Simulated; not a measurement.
# Cost against accuracy in the optics of TiSe2 (model structure)

Aim: to see which settings the spectrum of TiSe2 (model structure) depends on, and what each costs. The structure is a model built here, which may or may not match a known phase.

Main program and level: unnamed code; DFT, PBE, plane-wave PAW, default files, scalar-relativistic, independent-particle optical response without local fields.

## Step 1: The structure

The cell holds 3 atoms: 2 Se and 1 Ti. Cell: a = 3.676 Å, b = 3.676 Å, c = 29.815 Å, α = 90.0°, β = 90.0°, γ = 120.0°. All S replaced by Se in a single layer of TiS2. Vacuum lies along c. The height across the vacuum is the one that the program set for its solve, not the one typed.

## Step 2: Relaxation

The structure was built or cut out here, so it is relaxed before any spectrum is computed.

This step: DFT, PBE, plane-wave PAW, default files, scalar-relativistic, relaxation.

input.yaml reads:

```yaml
crystal:
  lattice:
    - [3.67572825, 0.0, 0.0]
    - [-1.83786413, 3.18327404, 0.0]
    - [0.0, 0.0, 18.80316428]
  atoms:
    - { symbol: Se, position: [0.66666667, 0.33333333, 0.57997908] }
    - { symbol: Se, position: [0.33333333, 0.66666667, 0.42002092] }
    - { symbol: Ti, position: [0.0, 0.0, 0.50009908] }
  periodic: [true, true, false]
kpoints:
  mp_grid: { grid: [8, 8, 1] }
scf:
  occupations: { method: fermi_dirac, width: 0.05 }
hamiltonian:
  xc: pbe
  pseudopotentials: { kind: paw }
output:
  forces: true
  stress: true
relax:
  f_tol: 0.02
  max_steps: 50
  cell: {}
```

Started as:

```sh
dft run input.yaml --threads 4 --pin off --max-ram 8192MiB --backend cpu --events-out ev --progress --plain --runs-dir out
```

Numbers of over 12 decimals in the logs are rounded to 6 here.

The program printed:

```text
[...]
F+E_penalty+E_count = -13441.19444450 eV   max|allowed force component| = 2.885e-3 eV/Å   (the final SCF, on the basis selected at the relaxed cell)
  cell:  # Å, volume = 323.5086 Å³
    - [3.539623, 2.7798601039287266e-9, 0]
    - [-1.769811, 3.065403, 0]
    - [0, 0, 29.815439]
  atoms:
    - { symbol: Se, position: [0.666667, 0.333333, 0.367285] }
    - { symbol: Se, position: [0.333333, 0.666667, 0.263409] }
    - { symbol: Ti, position: [0, 0, 0.315347] }
[key lines of the parts left out:]
SCF converged after 7 iterations
Free energy (F): -13441.194444 eV
Fermi energy:    -5.373122 eV
P = ½ c Tr σ = -0.0044 N/m
```

Run time: 12 s. Hardware: 4 threads of Arm Neoverse V2, shared host; peak memory 0.6 GiB.

With the open boundary the program solves in a cell lengthened to 29.8 Å along the normal; volumes below are of that cell.

The steps of the relaxation:

| step | energy less that of the first step (eV) | largest force component (eV/Å) | volume (Å³) |
| --- | --- | --- | --- |
| 1 | 0.0000 | 0.1060 | 348.87 |
| 2 | -0.0742 | 0.1116 | 327.94 |
| 3 | -0.0694 | 0.3118 | 322.66 |
| 4 | -0.0776 | 0.0114 | 325.34 |
| 5 | -0.0781 | 0.0031 | 323.51 |
| 6* | -0.0777 | 0.0029 | 323.51 |

Relaxation steps marked * repeat the geometry before them on a plane-wave basis chosen anew for their cell, so energy and pressure can jump there. Relaxation step 3 was tried and not accepted.

The run keeps the 6 symmetry operations that it works with, so distortions that break them were not tested.

| cell as run | before | after | change |
| --- | --- | --- | --- |
| a (Å) | 3.676 | 3.540 | -3.7 % |
| b (Å) | 3.676 | 3.540 | -3.7 % |

The atoms that moved most (Å, along periodic axes as changes of fractional coordinates times the final cell, across vacuum about the mean position):

| atom | dx | dy | dz | length |
| --- | --- | --- | --- | --- |
| Se1 | 0.000 | 0.000 | 0.045 | 0.045 |
| Se2 | 0.000 | 0.000 | -0.044 | 0.044 |

Final coordinates:

```
Se Ti
1.0
     3.53962    0.00000    0.00000
    -1.76981    3.06540    0.00000
     0.00000    0.00000   29.81544
Se Ti
2 1
Direct
  0.66667 0.33333 0.36728
  0.33333 0.66667 0.26341
  0.00000 0.00000 0.31535
```

The relaxation ends with a largest force component of 0.0029 eV/Å.

## Step 3: Spectrum

With the density converged, the vertical transitions are summed over the zone.

This step: DFT, PBE, plane-wave PAW, default files, scalar-relativistic, independent-particle optical response without local fields.

input.yaml reads:

```yaml
crystal:
  lattice:
    - [3.5396227094, 2.8e-09, 0.0]
    - [-1.7698113571, 3.0654031847, 0.0]
    - [0.0, 0.0, 18.1]
  atoms:
    - { symbol: Se, position: [0.6666666667, 0.3333333333, 0.5855549713] }
    - { symbol: Se, position: [0.3333333333, 0.6666666667, 0.4144450287] }
    - { symbol: Ti, position: [0.0, 0.0, 0.49999977] }
kpoints:
  mp_grid: { grid: [11, 11, 1] }
scf:
  occupations: { method: fermi_dirac, width: 0.1 }
hamiltonian:
  xc: pbe
  pseudopotentials: { kind: paw }
output:
  optics:
    e_range: [0, 12]
    de: 0.05
    sigma: 0.05
    drude_damping: 0.05
    nscf_kmesh: { grid: [21, 21, 1] }
    bands: { spectra_wanted_up_to: 12 }
```

The program printed:

```text
[...]
Crystal: 3 atoms, lattice volume = 196.392 Å³
Basis set: ecut = 420 eV, 3775 PW (Γ)
Bands: 27, of which v1, the nominal top of the filled ones, is band 22 counted from 1 (21 counted from 0)
[...]
k-points: 16 of 121
[...]
SCF 1 converged in 9 iterations: F = -13441.202741 eV  dr2 = 1.79e-12
[...]
SCF converged after 9 iterations
Free energy (F): -13441.202741 eV
[...]
Fermi energy:    -0.441457 eV
[...]
(head of the table of spectra)
# intraband_term = drude
# n_periodic_directions = 2
# eps1_interband_at_0(xx yy zz xy xz yz) = 22.500234 22.500234 3.817455 -0.000000 0.000000 -0.000000
# eps1_interband_at_0_completed(xx yy zz) = 22.520865 22.520865 3.837228
# k_sum = mesh_cells
# eps2_relative_error = 0.0067
# drude_weight_relative_error = 0.0111
# eps1_interband_at_0_relative_error = 0.0154
# f_sum_interband_n_eff(xx yy zz) = 18.616518 18.616518 19.086441
# f_sum_interband_n_eff_momentum_only(xx yy zz) = 16.524393 16.524393 16.970082
# fermi_ev = -0.425083
# fermi_mp_grid = 21 21 1
# fermi_mp_shift = 0 0 0
# occupation_method = fermi_dirac
# smearing_width_ev = 1e-1
# drude_damping_ev = 5e-2
# drude_plasma_energy_squared_ev2(xx yy zz xy xz yz) = 2.749961 2.749961 0.000000 -0.000000 0.000000 0.000000
# drude_plasma_energy_ev(xx yy zz) = 1.658301 1.658301 0.000000
# f_sum_intraband_n_eff(xx yy zz) = 0.391683 0.391683 0.000000
# f_sum_n_eff(xx yy zz) = 19.008201 19.008201 19.086441 of n_electrons = 44.000000
```

Elapsed: 47 s, on 4 threads; peak memory 1.4 GiB.

This step gave:

```
strongest absorbance peak                           : 1.166 eV
peak absorbance                                     : 21.46 %
bands summed                                        : 59
spectra valid up to                                 : 18.32 eV
program's estimate of the k-sum error in Im epsilon : 0.67 %
electrons in the f-sum                              : 19.01
```

The absorbance of the free sheet, E ∥ x or y has structure finer than the step of the table below, so its rows give means over 0.25 eV, whole bins alone (the curve runs from 0.3 to 12 eV). Peaks (eV: height): 1.150: 21.2, 3.550: 18.9, 4.700: 14.9, 5.300: 11.1, 7.500: 8.61, 9.500: 16.2, 11.850: 11.2.

Absorbance of the free sheet, E ∥ x or y against photon energy; means over each step:

| photon energy (eV) | absorbance of the free sheet, E ∥ x or y (%) |
| --- | --- |
| 0.50 | 1.85 |
| 0.75 | 3.81 |
| 1.00 | 9.41 |
| 1.25 | 15.1 |
| 1.50 | 6.05 |
| 1.75 | 3.71 |
| 2.00 | 2.95 |
| 2.25 | 3.33 |
| 2.50 | 6.34 |
| 2.75 | 5.67 |
| 3.00 | 5.29 |
| 3.25 | 8.75 |
| 3.50 | 15.7 |
| 3.75 | 14.7 |
| 4.00 | 11.2 |
| 4.25 | 11.7 |
| 4.50 | 11.9 |
| 4.75 | 12.3 |
| 5.00 | 8.51 |
| 5.25 | 9.38 |
| 5.50 | 6.40 |
| 5.75 | 4.61 |
| 6.00 | 3.73 |
| 6.25 | 4.52 |
| 6.50 | 2.31 |
| 6.75 | 2.89 |
| 7.00 | 4.12 |
| 7.25 | 6.66 |
| 7.50 | 8.15 |
| 7.75 | 6.16 |
| 8.00 | 9.15 |
| 8.25 | 9.60 |
| 8.50 | 9.48 |
| 8.75 | 11.2 |
| 9.00 | 12.3 |
| 9.25 | 12.2 |
| 9.50 | 15.5 |
| 9.75 | 13.3 |
| 10.00 | 12.6 |
| 10.25 | 13.1 |
| 10.50 | 10.6 |
| 10.75 | 9.81 |
| 11.00 | 9.83 |
| 11.25 | 9.54 |
| 11.50 | 7.90 |
| 11.75 | 9.44 |

## Step 4: Functional LDA

The cell stays as it is, so only the potential changes with the functional.

This step: DFT, LDA, plane-wave PAW, default files, scalar-relativistic, independent-particle optical response without local fields.

input.yaml: that of step 3 with these lines changed.

```diff
@@ -14,3 +14,3 @@
 hamiltonian:
-  xc: pbe
+  xc: lda
   pseudopotentials: { kind: paw }
```

The program printed:

```text
[...]
Crystal: 3 atoms, lattice volume = 196.392 Å³
Basis set: ecut = 420 eV, 3775 PW (Γ)
Bands: 27, of which v1, the nominal top of the filled ones, is band 22 counted from 1 (21 counted from 0)
[...]
k-points: 16 of 121
[...]
SCF 1 converged in 9 iterations: F = -13220.028149 eV  dr2 = 3.13e-12
[...]
SCF converged after 9 iterations
Free energy (F): -13220.028149 eV
[...]
Fermi energy:    -0.736798 eV
[...]
(head of the table of spectra)
# intraband_term = drude
# n_periodic_directions = 2
[...]
# eps1_interband_at_0_completed(xx yy zz) = 22.848504 22.848504 3.904038
# k_sum = mesh_cells
# eps2_relative_error = 0.0068
# drude_weight_relative_error = 0.0100
# eps1_interband_at_0_relative_error = 0.0045
# f_sum_interband_n_eff(xx yy zz) = 18.569335 18.569335 19.063344
# f_sum_interband_n_eff_momentum_only(xx yy zz) = 16.517568 16.517568 16.990385
# fermi_ev = -0.720638
# fermi_mp_grid = 21 21 1
# fermi_mp_shift = 0 0 0
# occupation_method = fermi_dirac
# smearing_width_ev = 1e-1
# drude_damping_ev = 5e-2
[...]
# drude_plasma_energy_ev(xx yy zz) = 1.709036 1.709036 0.000000
# f_sum_intraband_n_eff(xx yy zz) = 0.416017 0.416017 0.000000
# f_sum_n_eff(xx yy zz) = 18.985352 18.985352 19.063344 of n_electrons = 44.000000
```

Elapsed: 46 s, on 4 threads; peak memory 1.4 GiB.

Read-outs, printed or worked out from the files:

```
strongest absorbance peak                           : 1.110 eV
peak absorbance                                     : 21.48 %
spectra valid up to                                 : 18.53 eV
program's estimate of the k-sum error in Im epsilon : 0.68 %
electrons in the f-sum                              : 18.99
```

The absorbance of the free sheet has structure finer than the step of the table below, so its rows give means over 0.5 eV, whole bins alone (the curve runs from 0.3 to 12 eV). Peaks (eV: height): base run 1.15: 21.2, 3.55: 18.9, 4.70: 14.9, 5.30: 11.1, 7.50: 8.61, 9.50: 16.2, 11.85: 11.2; functional LDA 1.10: 21.3, 3.45: 17.2, 4.70: 13.9, 5.30: 11.7, 7.35: 9.72, 9.40: 16.0, 11.80: 10.8.

The runs together. Absorbance of the free sheet against photon energy; means over each step:

| photon energy (eV) | base run (%) | functional LDA (%) |
| --- | --- | --- |
| 1.0 | 10.6 | 11.7 |
| 1.5 | 6.82 | 5.79 |
| 2.0 | 3.09 | 3.15 |
| 2.5 | 5.53 | 6.09 |
| 3.0 | 6.18 | 6.45 |
| 3.5 | 14.0 | 14.1 |
| 4.0 | 11.9 | 11.8 |
| 4.5 | 12.3 | 12.3 |
| 5.0 | 9.08 | 9.15 |
| 5.5 | 7.04 | 6.87 |
| 6.0 | 4.25 | 4.28 |
| 6.5 | 2.76 | 3.07 |
| 7.0 | 4.19 | 4.42 |
| 7.5 | 7.65 | 8.15 |
| 8.0 | 8.51 | 9.06 |
| 8.5 | 9.77 | 9.85 |
| 9.0 | 12.1 | 11.9 |
| 9.5 | 14.2 | 14.3 |
| 10.0 | 13.0 | 12.3 |
| 10.5 | 10.9 | 10.6 |
| 11.0 | 9.84 | 9.48 |
| 11.5 | 8.32 | 8.18 |

The strongest peak goes from 1.17 to 1.11 eV, at about the same cost.

## Step 5: Uniaxial strain, x -2.0 %

Deforming the cell changes overlaps and with them gaps and oscillator strengths.

This step: DFT, PBE, plane-wave PAW, default files, scalar-relativistic, independent-particle optical response without local fields.

input.yaml reads:

```yaml
crystal:
  lattice:
    - [3.4688302552, 2.8e-09, 0.0]
    - [-1.73441513, 3.0654031847, 0.0]
    - [0.0, 0.0, 18.1]
  atoms:
    - { symbol: Se, position: [0.6666666667, 0.3333333333, 0.5855549713] }
    - { symbol: Se, position: [0.3333333333, 0.6666666667, 0.4144450287] }
    - { symbol: Ti, position: [0.0, 0.0, 0.49999977] }
kpoints:
  mp_grid: { grid: [12, 12, 1] }
scf:
  occupations: { method: fermi_dirac, width: 0.1 }
hamiltonian:
  xc: pbe
  pseudopotentials: { kind: paw }
output:
  optics:
    e_range: [0, 12]
    de: 0.05
    sigma: 0.05
    drude_damping: 0.05
    nscf_kmesh: { grid: [20, 20, 1] }
    bands: { spectra_wanted_up_to: 12 }
```

The program printed:

```text
[...]
Crystal: 3 atoms, lattice volume = 192.464 Å³
Basis set: ecut = 420 eV, 3739 PW (Γ)
Bands: 27, of which v1, the nominal top of the filled ones, is band 22 counted from 1 (21 counted from 0)
[...]
k-points: 43 of 144
[...]
SCF 1 converged in 9 iterations: F = -13441.191511 eV  dr2 = 2.37e-12
[...]
SCF converged after 9 iterations
Free energy (F): -13441.191511 eV
[...]
Fermi energy:    -0.309524 eV
[...]
(head of the table of spectra)
# intraband_term = drude
# n_periodic_directions = 2
[...]
# eps1_interband_at_0_completed(xx yy zz) = 23.527603 21.564278 3.858213
# k_sum = mesh_cells
# eps2_relative_error = 0.0015
# drude_weight_relative_error = 0.0044
# eps1_interband_at_0_relative_error = 0.0037
# f_sum_interband_n_eff(xx yy zz) = 18.579716 18.603745 19.118952
# f_sum_interband_n_eff_momentum_only(xx yy zz) = 16.477335 16.508995 16.991660
# fermi_ev = -0.296310
# fermi_mp_grid = 20 20 1
# fermi_mp_shift = 0 0 0
# occupation_method = fermi_dirac
# smearing_width_ev = 1e-1
# drude_damping_ev = 5e-2
[...]
# drude_plasma_energy_ev(xx yy zz) = 1.815200 1.743427 0.000000
# f_sum_intraband_n_eff(xx yy zz) = 0.459922 0.424270 0.000000
# f_sum_n_eff(xx yy zz) = 19.039638 19.028015 19.118952 of n_electrons = 44.000000
```

It took 93 s on 4 threads; peak memory 2.2 GiB.

Read-outs, printed or worked out from the files:

* strongest absorbance peak: 3.693 eV
* peak absorbance: 20.51 %
* spectra valid up to: 18.45 eV
* program's estimate of the k-sum error in Im epsilon: 0.15 %
* electrons in the f-sum: 19.04

The atoms keep their fractional positions in the strained cell; they aren't relaxed.

The strongest peak, at 1.17 eV before, now lies at 3.69 eV, at 2.0 times the base run's time.

## Step 6: One more variant

In this try the input is made faulty on purpose, to show what that does.

input.yaml reads:

```yaml
crystal:
  lattice:
    - [3.5396227094, 2.8e-09, 0.0]
    - [-1.7698113571, 3.0654031847, 0.0]
    - [0.0, 0.0, 18.1]
  atoms:
    - { symbol: Se, position: [0.6666666667, 0.3333333333, 0.5855549713] }
    - { symbol: Se, position: [0.3333333333, 0.6666666667, 0.4144450287] }
    - { symbol: Ti, position: [0.0, 0.0, 0.49999977] }
kpoints:
  mp_grid: { grid: [11, 11, 1] }
scf:
  occupations: { method: fermi_dirac, width: 0.1 }
  max_iter: 60
hamiltonian:
  xc: pbe
  pseudopotentials: { kind: paw }
output:
  optics:
    e_range: [0, 12]
    de: 0.05
    sigma: 0.05
    drude_damping: 0.05
    nscf_kmesh: { grid: [21, 21, 1] }
    bands: { spectra_wanted_up_to: 12 }
basis:
  ecutwfc: 90
```

The program printed:

```text
Warning: the atoms were moved onto the symmetric positions of the space group found under crystal.symmetry.tolerance 1.0e-5 (fractional; no operation is sought that the atoms, as they stand in a round, miss by more than twice it, and no atom is moved by as much as it), and the run uses the moved positions. Before a round's move an operation carried an atom to 5.55e-6 Å from where it should land, the largest such dist [...]
Warning: basis.ecutwfc = 90 eV is below the records' recommended 420 eV, and the density's cutoff is lower with it unless basis.ecutrho_ratio is high enough to keep the records' density cutoff: compare with a run at a higher cutoff
Warning: basis.ecutrho_ratio 4 (ecutrho = 360 eV, dense FFT grid 12×12×60): the grid does not resolve the core-correction charge of Ti (measure 0.76 e/Å^2.5), Se (0.34); warned from 0.08. The energy and each atom's force then go with where the atoms sit on the grid: [figures from the program's tests cut] If this deck is also warned that a cutoff or its ratio is below what is recommended, mend that before anything bel [...]
[...]
Crystal: 3 atoms, lattice volume = 196.392 Å³
Basis set: ecut = 90 eV, 383 PW (Γ)
Bands: 27, of which v1, the nominal top of the filled ones, is band 22 counted from 1 (21 counted from 0)
Symmetry: 12 space group operations
[...]
k-points: 16 of 121
[...]
SCF iter   1: F=—  HF=-13131.865671 eV  |F-HF|=—  |Δ(HF+E_count)|=         —  Δρ=2.91e-1  dr2=1.11e2  ethr=1.77e-3  ⟨swp⟩=6.5  Hψ=2075  notcnv=0
[...]
SCF iter  11: F=-12989.175699 eV  HF=-12989.175699 eV  |F-HF|=2.73e-11  |Δ(HF+E_count)|=   1.78e-9  Δρ=2.80e-8  dr2=3.20e-12  ethr=1.00e-12  ⟨swp⟩=9.5  Hψ=2457  notcnv=0
SCF 1 converged in 11 iterations: F = -12989.175699 eV  dr2 = 3.20e-12
[...]
NSCF: frozen V_eff on 48 k-points
[...]
output.optics: what the bands over the 49 summed would add to eps1, eps2 and the energy-loss function is held between a lower and an upper bound (4 Lanczos steps). eps1, eps2 and their loss function (loss_summed_bands) are given on every row as the summed bands alone make them. Along an axis, on a row where the two bounds hold the loss function to about 1 % of the greater of itself and 0.5 % of |1/eps|, its cell (loss_completed) is given, with the completed eps1 and eps2 that it is formed of (a cell that is left empty reads nan in the table and null in the record). The two bounds hold it so along every axis on all 241 rows up to 12.000 eV. [rest of the remark cut]
SCF converged after 11 iterations
Free energy (F): -12989.175699 eV
[...]
Internal energy: -12989.175684 eV  (E = F + TS)
E sigma→0 (E₀):  -12989.175692 eV
Entropy (-TS):   -0.000015 eV (-0.005 meV/atom)
Fermi energy:    -5.575022 eV
[...]
--- Band table (eV; the first three rows and the last of 16) ---
  k-point 0: bands = [... 18 lower, -8.7299, -7.0996, -6.5166, -6.5166, -4.1839, -4.1839, -3.3389, -1.4509, ... 1 higher]
  k-point 1: bands = [... 18 lower, -8.7879, -7.1544, -7.0023, -6.6558, -4.4488, -4.1651, -2.8894, -1.1904, ... 1 higher]
  k-point 2: bands = [... 18 lower, -8.6127, -7.9929, -7.0535, -6.8490, -4.2957, -3.5598, -2.6490, -1.1174, ... 1 higher]
  k-point 15: bands = [... 18 lower, -9.4765, -8.4733, -8.4180, -7.9933, -3.2804, -2.3106, -2.2805, -0.3768, ... 1 higher]
```

Run time: 8.5 s. Hardware: 4 threads; peak memory 0.71 GiB; 30 s of CPU time.

Reading the cycles: dr2 is the Hartree energy of the density residual (eV), the measure of convergence; HF is the Harris–Foulkes estimate of the energy, which meets the free energy F at convergence.

The run finished. A setting was moved off its sound value on purpose, so it serves as a test and not as the result.

The fault put into the input: a cutoff far too low (basis = {"ecutwfc": 90}).

The cure is to go back to the base run's input.

The strongest peak, at 1.17 eV before, now lies at 2.82 eV, in 18 % of the base run's time.

The absorbance of the free sheet has structure finer than the step of the table below, so its rows give means over 0.25 eV, whole bins alone (the curve runs from 0.3 to 12 eV). Peaks (eV: height): sound run 1.150: 21.2, 3.550: 18.9, 4.700: 14.9, 5.300: 11.1, 7.500: 8.61, 9.500: 16.2, 11.850: 11.2; this run 2.800: 18.4, 5.750: 10.9, 6.400: 11.5, 7.250: 13.1, 7.900: 11.7, 9.950: 10.5, 11.900: 9.96.

The runs together. The absorbance of the free sheet by photon energy; means over each step:

| photon energy (eV) | sound run (%) | this run (%) |
| --- | --- | --- |
| 0.50 | 1.85 | 0 |
| 0.75 | 3.81 | 0 |
| 1.00 | 9.41 | 0 |
| 1.25 | 15.1 | 0 |
| 1.50 | 6.05 | 0 |
| 1.75 | 3.71 | 0 |
| 2.00 | 2.95 | 0.0330 |
| 2.25 | 3.33 | 2.04 |
| 2.50 | 6.34 | 4.02 |
| 2.75 | 5.67 | 14.3 |
| 3.00 | 5.29 | 14.2 |
| 3.25 | 8.75 | 8.60 |
| 3.50 | 15.7 | 6.03 |
| 3.75 | 14.7 | 4.79 |
| 4.00 | 11.2 | 3.63 |
| 4.25 | 11.7 | 3.58 |
| 4.50 | 11.9 | 3.79 |
| 4.75 | 12.3 | 4.35 |
| 5.00 | 8.51 | 5.74 |
| 5.25 | 9.38 | 7.92 |
| 5.50 | 6.40 | 7.85 |
| 5.75 | 4.61 | 9.40 |
| 6.00 | 3.73 | 9.35 |
| 6.25 | 4.52 | 9.82 |
| 6.50 | 2.31 | 10.2 |
| 6.75 | 2.89 | 10.7 |
| 7.00 | 4.12 | 11.3 |
| 7.25 | 6.66 | 12.0 |
| 7.50 | 8.15 | 11.4 |
| 7.75 | 6.16 | 10.4 |
| 8.00 | 9.15 | 10.2 |
| 8.25 | 9.60 | 6.95 |
| 8.50 | 9.48 | 5.37 |
| 8.75 | 11.2 | 4.31 |
| 9.00 | 12.3 | 4.04 |
| 9.25 | 12.2 | 5.64 |
| 9.50 | 15.5 | 4.70 |
| 9.75 | 13.3 | 4.11 |
| 10.00 | 12.6 | 9.26 |
| 10.25 | 13.1 | 7.70 |
| 10.50 | 10.6 | 4.87 |
| 10.75 | 9.81 | 5.07 |
| 11.00 | 9.83 | 4.52 |
| 11.25 | 9.54 | 4.77 |
| 11.50 | 7.90 | 6.41 |
| 11.75 | 9.44 | 7.71 |

[end of part 1 of 2]

[Logs are printed without paths, hosts, clocks, repeated set-up lines and the standing remarks that a program may print on its own settings, such as how far it seeks lower states.]

[Hosts, paths, dates, database ids (printed as entryN), source tags and the programs' standing remarks are cut or masked in the printed files.]
